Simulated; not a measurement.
# B_i (6-fold void) in B (R-3m), charge 0

Wanted: the geometry of B_i (6-fold void) at charge 0 in B (R-3m), and the states that it brings. We take a cell of 96 host atoms with 1 B put in.

Method: plane-wave PAW DFT, LDA; relaxation and single points of a defect supercell.

### 1. The starting structure

The cell holds 97 atoms: 97 B. Cell: a = 9.976 Å, b = 9.976 Å, c = 9.976 Å, α = 58.1°, β = 58.1°, γ = 58.1°. It derives from B (space group R-3m). Nearest the centre at fractional (0.250, 0.250, 0.250): B97 at 0.00 Å, B10 at 2.10 Å, B12 at 2.10 Å, B11 at 2.10 Å, B9 at 2.10 Å, B7 at 2.10 Å, B8 at 2.10 Å, B53 at 2.56 Å.

The host's dielectric constants go in as inputs: (10.08, 10.08, 7.58) for the electrons alone, (10.24, 10.24, 7.62) with the ions, computed on the host (DFPT, LDA).

The cell's shortest repeat is 9.7 Å.

The total moment is held at 1 μB.

### 2. Geometry, LDA

The atoms start from small random displacements, which break the site symmetry. Forces are taken at the zone centre alone. The electron count is odd, so at least one spin is unpaired; this run locks the moment at 1 μB.

Input file q0_M1.relax/input.yaml:

```yaml
crystal:
  lattice:
    - [4.84088549, 2.79488654, 8.26279512]
    - [-4.84088549, 2.79488654, 8.26279512]
    - [0.0, -5.58977309, 8.26279512]
  atoms:
    - { symbol: B, position: [0.00523546, 0.3271519, 0.00523546] }
    - { symbol: B, position: [0.00523546, 0.00523546, 0.3271519] }
    - { symbol: B, position: [0.3271519, 0.00523546, 0.00523546] }
    - { symbol: B, position: [0.1728481, 0.49476454, 0.49476454] }
    - { symbol: B, position: [0.49476454, 0.1728481, 0.49476454] }
    - { symbol: B, position: [0.49476454, 0.49476454, 0.1728481] }
    - { symbol: B, position: [0.11073985, 0.31499138, 0.11073985] }
    - { symbol: B, position: [0.11073985, 0.11073985, 0.31499138] }
    - { symbol: B, position: [0.31499138, 0.11073985, 0.11073985] }
    - { symbol: B, position: [0.18500862, 0.38926015, 0.38926015] }
    - { symbol: B, position: [0.38926015, 0.18500862, 0.38926015] }
    - { symbol: B, position: [0.38926015, 0.38926015, 0.18500862] }
    - { symbol: B, position: [0.00523546, 0.3271519, 0.50523546] }
[... 1 atom line left out ...]
    - { symbol: B, position: [0.3271519, 0.00523546, 0.50523546] }
    - { symbol: B, position: [0.1728481, 0.49476454, 0.99476454] }
    - { symbol: B, position: [0.49476454, 0.1728481, 0.99476454] }
[... 1 atom line left out ...]
    - { symbol: B, position: [0.11073985, 0.31499138, 0.61073985] }
[... 1 atom line left out ...]
    - { symbol: B, position: [0.31499138, 0.11073985, 0.61073985] }
    - { symbol: B, position: [0.18500862, 0.38926015, 0.88926015] }
    - { symbol: B, position: [0.38926015, 0.18500862, 0.88926015] }
[... 2 atom lines left out ...]
    - { symbol: B, position: [0.00523546, 0.50523546, 0.3271519] }
    - { symbol: B, position: [0.3271519, 0.50523546, 0.00523546] }
    - { symbol: B, position: [0.1728481, 0.99476454, 0.49476454] }
[... 1 atom line left out ...]
    - { symbol: B, position: [0.49476454, 0.99476454, 0.1728481] }
[... 1 atom line left out ...]
    - { symbol: B, position: [0.11073985, 0.61073985, 0.31499138] }
    - { symbol: B, position: [0.31499138, 0.61073985, 0.11073985] }
    - { symbol: B, position: [0.18500862, 0.88926015, 0.38926015] }
[... 1 atom line left out ...]
    - { symbol: B, position: [0.38926015, 0.88926015, 0.18500862] }
[... 10 atom lines left out ...]
    - { symbol: B, position: [0.38926015, 0.68500862, 0.88926015] }
[... 1 atom line left out ...]
    - { symbol: B, position: [0.50523546, 0.3271519, 0.00523546] }
    - { symbol: B, position: [0.50523546, 0.00523546, 0.3271519] }
[... 2 atom lines left out ...]
    - { symbol: B, position: [0.99476454, 0.1728481, 0.49476454] }
    - { symbol: B, position: [0.99476454, 0.49476454, 0.1728481] }
    - { symbol: B, position: [0.61073985, 0.31499138, 0.11073985] }
    - { symbol: B, position: [0.61073985, 0.11073985, 0.31499138] }
[... 2 atom lines left out ...]
    - { symbol: B, position: [0.88926015, 0.18500862, 0.38926015] }
    - { symbol: B, position: [0.88926015, 0.38926015, 0.18500862] }
[... 7 atom lines left out ...]
    - { symbol: B, position: [0.61073985, 0.11073985, 0.81499138] }
[... 16 atom lines left out ...]
    - { symbol: B, position: [0.50523546, 0.8271519, 0.50523546] }
    - { symbol: B, position: [0.50523546, 0.50523546, 0.8271519] }
    - { symbol: B, position: [0.8271519, 0.50523546, 0.50523546] }
    - { symbol: B, position: [0.6728481, 0.99476454, 0.99476454] }
    - { symbol: B, position: [0.99476454, 0.6728481, 0.99476454] }
    - { symbol: B, position: [0.99476454, 0.99476454, 0.6728481] }
[... 6 atom lines left out ...]
    - { symbol: B, position: [0.25, 0.25, 0.25] }
  host:
    repeats: [2, 2, 2]
    atoms:
      - { symbol: B, position: [0.01047092, 0.6543038, 0.01047092] }
      - { symbol: B, position: [0.01047092, 0.01047092, 0.6543038] }
      # ... 10 more atoms of the perfect host
basis:
  ecutwfc: 420
  xc_grid: 2
hamiltonian:
  xc: lda
kpoints:
  mp_grid: { grid: [1, 1, 1] }
magnetization:
  spin_polarized: true
  initial_magnetization: 1
  spin_locking: { lock_magnetization: hard }
scf:
  occupations: { method: fixed }
  max_iter: 60
output:
  forces: true
  charged_corrections:
    epsilon: [10.08, 10.08, 7.58]
    static_epsilon: [10.24, 10.24, 7.62]
    defect_position: [0.25, 0.25, 0.25]
relax:
  f_tol: 0.02
  max_steps: 80
  random_displacement: { seed: 9111 }
checkpoint:
  write: "../q0_M1.relax.run"
  compress: false
  write_wavefunctions: true
  write_every: 100000
```

Launch:

```
dft run input.yaml --threads 4 --pin off --max-ram 6594MiB --backend cpu --events-out ev --progress --plain --runs-dir out
```

Numbers of over 12 decimals in the logs are rounded to 6 here.

Log:

```text
[... repeated set-up lines and file paths are left out, and long positions are rounded to six places ...]
Engine: dft, aarch64-unknown-linux-gnu
Pseudopotentials: kind: paw
Pseudopotential: B, paw, valence charge 3, recommended cutoff 420 eV (normal), B.paw
Functional definition: SPW92
  exchange = slater_x
  correlation = pw_c
Crystal: 97 atoms, lattice volume = 670.760 Å³
Basis set: ecut = 420 eV, 13155 PW (Γ), exchange–correlation on 144×144×144 points (8 copies of the dense FFT grid, shifted against one another)
Bands: 243, of which v1, the nominal top of the filled ones, is band 146 counted from 1 (145 counted from 0)
Symmetry: 1 space group operations
k-points: 1
Non-local potential: B, projectors of the file, l = 0: 2, l = 1: 2, l = 2: 1
PAW form: soft (Blöchl's): semilocal exchange-correlation on the pseudo side does not see the compensation charge
PAW frozen core: B, regenerated for the run's functional, and the local potential with it (the file was generated under x = pbe(κ = 0.804, μ = 0.219515), c = pbe(β = 0.066725))
PAW one-centre angular grid: B, 110 points (default); XC on 64 Gauss nodes
Initial density: superposition of atomic densities (chi_scale 0.1, normalization cell)
Starting moments: Σ|m| = 1 μB on 97 of 97 sites
Initial wavefunctions: pseudopotential atomic-orbital guess
Functional: x = slater, c = lda
SCF iter   1: F=—  HF=-14554.681946 eV  |F-HF|=—  |Δ(HF+E_count)|=         —  Δρ=5.24e-2 (↑5.23e-2 ↓5.24e-2)  dr2=1.11e2  dr2_m=9.00e-3  M=1.000 μB ∫|m|=1.001 μB  β_m=0.30  ethr=3.10e-3  ⟨swp⟩=4.0  Hψ=1996  notcnv=0  defer=186
preconditioner: auto → Resta (q_TF=auto, 2.374 Å⁻¹)  ε∞=4.5  [insulator: Δε(μ)=0.117 eV  Ē_g=13.012 eV  n_scr=168 (ndim 8)  ℏωp=24.5 eV  f_vac=0.000  ε∞_Penn≈4.5]
spin=Collinear: Resta preconditioning applied to the charge; magnetization (m = ρ↑ − ρ↓) channel mixes plain (no charge-response kernel on spin).
SCF iter   2: F=—  HF=-14531.823209 eV  |F-HF|=—  |Δ(HF+E_count)|=    2.29e1  Δρ=3.65e-2 (↑3.63e-2 ↓3.65e-2)  dr2=4.99e1  dr2_m=9.56e-3  M=1.000 μB ∫|m|=1.005 μB  β_m=0.60  ethr=3.10e-3  ⟨swp⟩=2.0  Hψ=725  notcnv=0  defer=187
SCF iter   3: F=—  HF=-14512.095772 eV  |F-HF|=—  |Δ(HF+E_count)|=    1.97e1  Δρ=6.70e-3 (↑6.70e-3 ↓6.05e-3)  dr2=2.17e0  dr2_m=1.50e-2  M=1.000 μB ∫|m|=1.064 μB  β_m=0.63  ethr=3.10e-3  ⟨swp⟩=3.0  Hψ=809  notcnv=0  defer=188
SCF iter   4: F=—  HF=-14511.637108 eV  |F-HF|=—  |Δ(HF+E_count)|=   4.59e-1  Δρ=2.96e-3 (↑2.96e-3 ↓2.22e-3)  dr2=3.05e-1  dr2_m=5.44e-3  M=1.000 μB ∫|m|=1.075 μB  β_m=0.71  ethr=7.45e-4  ⟨swp⟩=3.0  Hψ=478  notcnv=0  defer=191
SCF iter   5: F=—  HF=-14511.587359 eV  |F-HF|=—  |Δ(HF+E_count)|=   4.97e-2  Δρ=8.31e-4 (↑8.07e-4 ↓8.31e-4)  dr2=3.11e-2  dr2_m=1.90e-4  M=1.000 μB ∫|m|=1.078 μB  β_m=0.78  ethr=1.05e-4  ⟨swp⟩=3.0  Hψ=718  notcnv=0  defer=191
SCF iter   6: F=—  HF=-14511.585014 eV  |F-HF|=—  |Δ(HF+E_count)|=   2.35e-3  Δρ=3.06e-4 (↑3.06e-4 ↓2.56e-4)  dr2=4.03e-3  dr2_m=5.33e-5  M=1.000 μB ∫|m|=1.083 μB  β_m=0.81  ethr=1.07e-5  ⟨swp⟩=2.0  Hψ=501  notcnv=0  defer=191
SCF iter   7: F=—  HF=-14511.585300 eV  |F-HF|=—  |Δ(HF+E_count)|=   2.86e-4  Δρ=1.22e-4 (↑1.22e-4 ↓8.49e-5)  dr2=7.17e-4  dr2_m=9.76e-6  M=1.000 μB ∫|m|=1.085 μB  β_m=0.82  ethr=1.39e-6  ⟨swp⟩=2.0  Hψ=563  notcnv=0  defer=191
SCF iter   8: F=—  HF=-14511.585281 eV  |F-HF|=—  |Δ(HF+E_count)|=   1.90e-5  Δρ=7.53e-5 (↑7.53e-5 ↓3.21e-5)  dr2=1.67e-4  dr2_m=6.21e-6  M=1.000 μB ∫|m|=1.085 μB  β_m=0.77  ethr=2.47e-7  ⟨swp⟩=2.5  Hψ=622  notcnv=0  defer=191
SCF iter   9: F=—  HF=-14511.585272 eV  |F-HF|=—  |Δ(HF+E_count)|=   8.83e-6  Δρ=1.57e-5 (↑1.57e-5 ↓1.29e-5)  dr2=1.57e-5  dr2_m=1.13e-7  M=1.000 μB ∫|m|=1.085 μB  β_m=0.74  ethr=5.73e-8  ⟨swp⟩=2.0  Hψ=440  notcnv=0  defer=191
SCF iter  10: F=-14511.585271 eV  HF=-14511.585271 eV  |F-HF|=3.26e-7  |Δ(HF+E_count)|=   8.89e-7  Δρ=4.91e-6 (↑4.91e-6 ↓4.44e-6)  dr2=9.87e-7  dr2_m=7.68e-9  M=1.000 μB ∫|m|=1.086 μB  ethr=3.44e-9  ⟨swp⟩=3.0  Hψ=1076  notcnv=0
SCF 1 converged in 10 iterations: F = -14511.585271 eV  dr2 = 9.87e-7
  greatest PAW one-centre occupation: 0.594 electrons in one spin orbital (limit 2), on the B atom at site 96 (counted from 0), in its partial waves of l = 0
relax step   1: F+E_penalty+E_count = -14511.58527114 eV  Δ(F+E_penalty+E_count) = +0.000e0 eV  max|allowed force component| = 4.939e0 eV/Å  Δτ_max = 0.0000 Å  (10 SCF iters, dr2 threshold 1.00e-5 eV, accepted)
[... the SCF cycles and remarks between the steps are left out from here to the last step ...]
relax step   2: F+E_penalty+E_count = -14516.96973944 eV  Δ(F+E_penalty+E_count) = -5.384e0 eV  max|allowed force component| = 2.104e0 eV/Å  Δτ_max = 0.0686 Å  (6 SCF iters, dr2 threshold 1.00e-4 eV, accepted)
relax step   3: F+E_penalty+E_count = -14519.78836108 eV  Δ(F+E_penalty+E_count) = -2.819e0 eV  max|allowed force component| = 2.014e0 eV/Å  Δτ_max = 0.1743 Å  (7 SCF iters, dr2 threshold 1.00e-4 eV, accepted)
relax step   4: F+E_penalty+E_count = -14520.36958792 eV  Δ(F+E_penalty+E_count) = -5.812e-1 eV  max|allowed force component| = 1.606e0 eV/Å  Δτ_max = 0.2000 Å  (7 SCF iters, dr2 threshold 1.00e-4 eV, accepted)
relax step   5: F+E_penalty+E_count = -14520.96456003 eV  Δ(F+E_penalty+E_count) = -5.950e-1 eV  max|allowed force component| = 1.084e0 eV/Å  Δτ_max = 0.1948 Å  (7 SCF iters, dr2 threshold 1.00e-4 eV, accepted)
relax step   6: F+E_penalty+E_count = -14521.20863189 eV  Δ(F+E_penalty+E_count) = -2.441e-1 eV  max|allowed force component| = 1.429e0 eV/Å  Δτ_max = 0.1920 Å  (6 SCF iters, dr2 threshold 1.00e-4 eV, accepted)
relax step   7: F+E_penalty+E_count = -14521.34563791 eV  Δ(F+E_penalty+E_count) = -1.370e-1 eV  max|allowed force component| = 3.002e-1 eV/Å  Δτ_max = 0.0476 Å  (5 SCF iters, dr2 threshold 1.00e-4 eV, accepted)
relax step   8: F+E_penalty+E_count = -14520.94222509 eV  Δ(F+E_penalty+E_count) = +4.034e-1 eV  max|allowed force component| = 9.708e-1 eV/Å  Δτ_max = 0.2000 Å  (7 SCF iters, dr2 threshold 5.63e-6 eV, rejected (line search))
relax step   9: F+E_penalty+E_count = -14521.40278800 eV  Δ(F+E_penalty+E_count) = -5.715e-2 eV  max|allowed force component| = 1.919e-1 eV/Å  Δτ_max = 0.0462 Å  (8 SCF iters, accepted)
relax step  10: F+E_penalty+E_count = -14521.40632706 eV  Δ(F+E_penalty+E_count) = -3.539e-3 eV  max|allowed force component| = 1.397e-1 eV/Å  Δτ_max = 0.0226 Å  (6 SCF iters, dr2 threshold 2.30e-6 eV, accepted)
relax step  11: F+E_penalty+E_count = -14521.40971273 eV  Δ(F+E_penalty+E_count) = -3.386e-3 eV  max|allowed force component| = 4.039e-2 eV/Å  Δτ_max = 0.0072 Å  (4 SCF iters, dr2 threshold 7.97e-6 eV, accepted)
relax step  12: F+E_penalty+E_count = -14521.41002969 eV  Δ(F+E_penalty+E_count) = -3.170e-4 eV  max|allowed force component| = 3.453e-2 eV/Å  Δτ_max = 0.0034 Å  (6 SCF iters, accepted)
relax step  13: F+E_penalty+E_count = -14521.41039898 eV  Δ(F+E_penalty+E_count) = -3.693e-4 eV  max|allowed force component| = 3.165e-2 eV/Å  Δτ_max = 0.0071 Å  (6 SCF iters, accepted)
relax step  14: F+E_penalty+E_count = -14521.41129994 eV  Δ(F+E_penalty+E_count) = -9.010e-4 eV  max|allowed force component| = 4.457e-2 eV/Å  Δτ_max = 0.0279 Å  (6 SCF iters, dr2 threshold 7.32e-7 eV, accepted)
relax step  15: F+E_penalty+E_count = -14521.41194288 eV  Δ(F+E_penalty+E_count) = -6.429e-4 eV  max|allowed force component| = 4.928e-2 eV/Å  Δτ_max = 0.0220 Å  (6 SCF iters, dr2 threshold 1.67e-6 eV, accepted)
relax step  16: F+E_penalty+E_count = -14521.41259869 eV  Δ(F+E_penalty+E_count) = -6.558e-4 eV  max|allowed force component| = 2.822e-2 eV/Å  Δτ_max = 0.0298 Å  (6 SCF iters, dr2 threshold 2.43e-6 eV, accepted)
relax step  17: F+E_penalty+E_count = -14521.41249419 eV  Δ(F+E_penalty+E_count) = +1.045e-4 eV  max|allowed force component| = 5.986e-2 eV/Å  Δτ_max = 0.0045 Å  (6 SCF iters, rejected (line search))
relax step  18: F+E_penalty+E_count = -14521.41259870 eV  Δ(F+E_penalty+E_count) = -1.128e-8 eV  max|allowed force component| = 2.818e-2 eV/Å  Δτ_max = 0.0000 Å  (6 SCF iters, accepted)
relax step  19: F+E_penalty+E_count = -14521.41249113 eV  Δ(F+E_penalty+E_count) = +1.076e-4 eV  max|allowed force component| = 5.986e-2 eV/Å  Δτ_max = 0.0045 Å  (6 SCF iters, rejected (line search))
SCF iter   1: F=—  HF=-14521.413003 eV  |F-HF|=—  |Δ(HF+E_count)|=         —  Δρ=2.01e-4 (↑2.01e-4 ↓2.00e-4)  dr2=1.58e-3  dr2_m=3.04e-6  M=1.000 μB ∫|m|=1.085 μB  β_m=0.30  ethr=4.83e-6  ⟨swp⟩=4.0  Hψ=905  notcnv=0  defer=191
SCF iter   2: F=—  HF=-14521.412749 eV  |F-HF|=—  |Δ(HF+E_count)|=   2.54e-4  Δρ=1.32e-4 (↑1.32e-4 ↓1.31e-4)  dr2=4.72e-4  dr2_m=1.92e-6  M=1.000 μB ∫|m|=1.086 μB  β_m=0.50  ethr=5.42e-7  ⟨swp⟩=1.0  Hψ=502  notcnv=0  defer=179
SCF iter   3: F=—  HF=-14521.412631 eV  |F-HF|=—  |Δ(HF+E_count)|=   1.18e-4  Δρ=3.41e-5 (↑3.41e-5 ↓3.39e-5)  dr2=1.99e-5  dr2_m=2.28e-7  M=1.000 μB ∫|m|=1.086 μB  β_m=0.63  ethr=1.62e-7  ⟨swp⟩=2.0  Hψ=479  notcnv=0  defer=179
SCF iter   4: F=—  HF=-14521.412917 eV  |F-HF|=—  |Δ(HF+E_count)|=   2.86e-4  Δρ=5.30e-6 (↑5.30e-6 ↓5.02e-6)  dr2=6.93e-7  dr2_m=1.68e-8  M=1.000 μB ∫|m|=1.086 μB  β_m=0.68  ethr=6.83e-9  ⟨swp⟩=2.0  Hψ=581  notcnv=0  defer=179
iter 5 did not close the SCF: its close was put off for a magnetic moment that had not settled (scf_convergence_deferred on its scf_iter line)
SCF iter   5: F=-14521.412916 eV  HF=-14521.412916 eV  |F-HF|=1.91e-8  |Δ(HF+E_count)|=   1.03e-7  Δρ=1.52e-6 (↑1.37e-6 ↓1.52e-6)  dr2=5.75e-8  dr2_m=1.40e-9  M=1.000 μB ∫|m|=1.086 μB  β_m=0.77  ethr=3.44e-11  ⟨swp⟩=4.0  Hψ=1093  notcnv=0
SCF iter   6: F=-14521.412916 eV  HF=-14521.412916 eV  |F-HF|=1.07e-9  |Δ(HF+E_count)|=   3.43e-9  Δρ=3.90e-7 (↑3.78e-7 ↓3.90e-7)  dr2=4.63e-9  dr2_m=1.06e-10  M=1.000 μB ∫|m|=1.086 μB  ethr=1.98e-11  ⟨swp⟩=2.0  Hψ=997  notcnv=0
SCF 20 converged in 6 iterations: F = -14521.412916 eV  dr2 = 4.63e-9
relax step  20: F+E_penalty+E_count = -14521.41291649 eV  Δ(F+E_penalty+E_count) = -3.178e-4 eV  max|allowed force component| = 1.903e-2 eV/Å  Δτ_max = 0.0022 Å  (6 SCF iters, accepted)
NSCF: frozen V_eff on 1 k-points
the band table was solved once a step of the walk had ended and its energy, with any forces and stress, was formed, with the checks that follow a solve (2557 applications of the Hamiltonian). They found nothing against the state; [...]
SCF converged after 6 iterations
Stability checked in part: among states of this total moment the steps that led to this state did not find it unstable. No probe was made; neither looks for a lower state of another moment (fixed_total_moment; see scf.lower_state_search)
Magnetization: 1.0000 μB (146.0000 up, 145.0000 down)
Absolute magnetization: 1.0900 μB (∫|ρ↑−ρ↓|, with the PAW one-centre terms)
Spin contamination: 0.0034 ħ² per cell (⟨S²⟩ above its minimum at these occupations)
Per-site moments (μB) at R_I (Å): [(0.00846848, 0.686055), (0.00851975, 0.694502), (0.00909908, 0.682260), [... 94 left out ...]
Free energy (F): -14521.412916 eV
Harris-Foulkes:  -14521.412916 eV  (|F-HF|=1.07e-9)
Internal energy: -14521.412916 eV  (E = F + TS)
E sigma→0 (E₀):  -14521.412916 eV
Fermi energy:    9.736885 (↑ 9.736885, ↓ 9.287085) eV
--- Per-component energies (eV) ---
  E_band       = 831.086503
  E_kinetic    = 4961.522125
  E_local      = -2973.157201  (includes V_loc(G=0)·N_el)
  E_nonlocal   = 1163.716679
  E_hartree    = 879.787892
  E_xc         = -3162.461137
  E_vxc        = -3768.978851  (∫ρ·V_xc dr)
  E_paw        = -7049.377544  (= ΣΔE_a)
  E_vpaw       = -311.591099  (= ΣTr[D̂ρ^β])
  E_aug_tail   = -0.000325  (compensation charges beyond the density's cutoff)
  E_ewald      = -8345.889331
  E_core_change = 4.445926  (= ΣΔE_core)
  E_smearing   = -0.000000  (= −TS)
  E_closure    = 0.000000  (closes the sum)
  Σ components = -14521.412916   (vs F -14521.412916, Δ=0.00e0)
--- Forces (eV/Å), atoms counted from 1 ---
  atom   1  B      0.00133954     0.00096111    -0.00119623
  atom   2  B      0.00031791     0.00479229    -0.00023078
  [... 4 atoms left out ...]
  atom   7  B     -0.00102192     0.00488500    -0.00106475
  atom   8  B     -0.00061040    -0.00814456    -0.00090445
  atom   9  B     -0.00336726    -0.00811954    -0.00377890
  atom  10  B      0.00056312    -0.00123177    -0.00077184
  atom  11  B      0.00067700    -0.00349036    -0.00158087
  atom  12  B     -0.00238408     0.00158960     0.00012121
  [... 3 atoms left out ...]
  atom  16  B      0.00040114     0.00188195     0.00192892
  [... 11 atoms left out ...]
  atom  28  B     -0.00028251    -0.00512963    -0.00420392
  [... 24 atoms left out ...]
  atom  53  B      0.00085298    -0.00121105    -0.00308659
  [... 43 atoms left out ...]
  atom  97  B     -0.00495674     0.01903088     0.00435644
  max |Σ_I F_I| component: 6.92e-6 eV/Å
--- Band table (eV) ---
  k-point 0 ↑: bands = ["-7.0069", "-6.4340", "-6.1625", "-6.0941", [... 235 left out ...] "19.1241", "19.1869", "19.2037", "19.2548"]
  k-point 0 ↓: bands = ["-6.9934", "-6.4240", "-6.1517", "-6.0857", [... 235 left out ...] "19.1402", "19.2051", "19.2204", "19.2929"]
--- Relaxed structure (20 steps of the walk, 17 accepted, 0 SCFs on fresh bases) ---
  F+E_penalty+E_count = -14521.41291649 eV   max|allowed force component| = 1.903e-2 eV/Å
  atoms:
    - { symbol: B, position: [0.012730, 0.327620, -0.002676] }
    - { symbol: B, position: [0.009591, 0.006477, 0.331202] }
    [... 4 atoms left out ...]
    - { symbol: B, position: [0.132623, 0.320496, 0.081333] }
    - { symbol: B, position: [0.105912, 0.100114, 0.354218] }
    - { symbol: B, position: [0.323571, 0.131737, 0.068168] }
    - { symbol: B, position: [0.185532, 0.383239, 0.396054] }
    - { symbol: B, position: [0.382582, 0.185595, 0.397766] }
    - { symbol: B, position: [0.388479, 0.389402, 0.181373] }
    [... 3 atoms left out ...]
    - { symbol: B, position: [0.176245, 0.505692, 0.978145] }
    [... 11 atoms left out ...]
    - { symbol: B, position: [0.166729, 0.979754, 0.523109] }
    [... 24 atoms left out ...]
    - { symbol: B, position: [0.982984, 0.165642, 0.520561] }
    [... 43 atoms left out ...]
    - { symbol: B, position: [0.235351, 0.199097, 0.220198] }
```

Run time: 1.9 min. Hardware: 4 threads of Arm Neoverse V2, shared host; peak memory 1.2 GiB; 7.3 min of CPU time.

Relaxation path:

| step | energy less that of the first step (eV) | largest force component (eV/Å) |
| --- | --- | --- |
| 1 | 0.0000 | 4.9386 |
| 2 | -5.3845 | 2.1044 |
| 3 | -8.2031 | 2.0143 |
| 4 | -8.7843 | 1.6060 |
| 5 | -9.3793 | 1.0840 |
| 6 | -9.6234 | 1.4294 |
| 7 | -9.7604 | 0.3002 |
| 8 | -9.3570 | 0.9708 |
| 9 | -9.8175 | 0.1919 |
| 10 | -9.8211 | 0.1397 |
| 11 | -9.8244 | 0.0404 |
| 12 | -9.8248 | 0.0345 |
| 13 | -9.8251 | 0.0316 |
| 14 | -9.8260 | 0.0446 |
| 15 | -9.8267 | 0.0493 |
| 16 | -9.8273 | 0.0282 |
| 17 | -9.8272 | 0.0599 |
| 18 | -9.8273 | 0.0282 |
| 19 | -9.8272 | 0.0599 |
| 20 | -9.8276 | 0.0190 |

Relaxation steps 8, 17, 19 were tried and not accepted.

The atoms that moved most (Å, from the sites as typed, ahead of the random displacement, the mean shift of all atoms taken out):

| atom | dx | dy | dz | length |
| --- | --- | --- | --- | --- |
| B97 | 0.171 | -0.013 | -0.784 | 0.803 |
| B9 | -0.065 | 0.324 | -0.104 | 0.347 |
| B8 | 0.023 | -0.259 | 0.200 | 0.328 |
| B7 | 0.074 | 0.245 | -0.013 | 0.256 |
| B23 | 0.104 | 0.232 | -0.028 | 0.256 |
| B28 | 0.038 | -0.214 | 0.063 | 0.226 |
| B53 | -0.027 | -0.193 | 0.060 | 0.204 |
| B30 | -0.200 | 0.013 | -0.023 | 0.201 |

The largest force component ends at 0.0190 eV/Å, within the tolerance of 0.02 eV/Å. The energy fell by 9.83 eV, counted from the randomly displaced start.

Neighbours of B97 at the end:

| atom | distance (Å) |
| --- | --- |
| B8 | 1.599 |
| B9 | 1.602 |
| B7 | 1.688 |
| B30 | 2.095 |
| B54 | 2.521 |
| B17 | 2.525 |
| B28 | 2.605 |
| B50 | 2.660 |
| B36 | 2.673 |
| B53 | 2.698 |
| B16 | 2.705 |

Among the atoms that came to bonding distance: B7–B97 1.69 Å (from 2.10); B8–B97 1.60 Å (from 2.10); B9–B97 1.60 Å (from 2.10).

[end of part 1 of 2]

[Logs are printed without paths, hosts, clocks, repeated set-up lines and the standing remarks that a program may print on its own settings, such as how far it seeks lower states.]

[Hosts, paths, dates, database ids (printed as entryN), source tags and the programs' standing remarks are cut or masked in the printed files.]

[A defect's name tells the site on which it was built; relaxed atoms can leave that site.]

[For some hosts the program warned that the k-mesh of the response run may be too coarse for force constants and the static dielectric constant; such warnings are not shown here.]
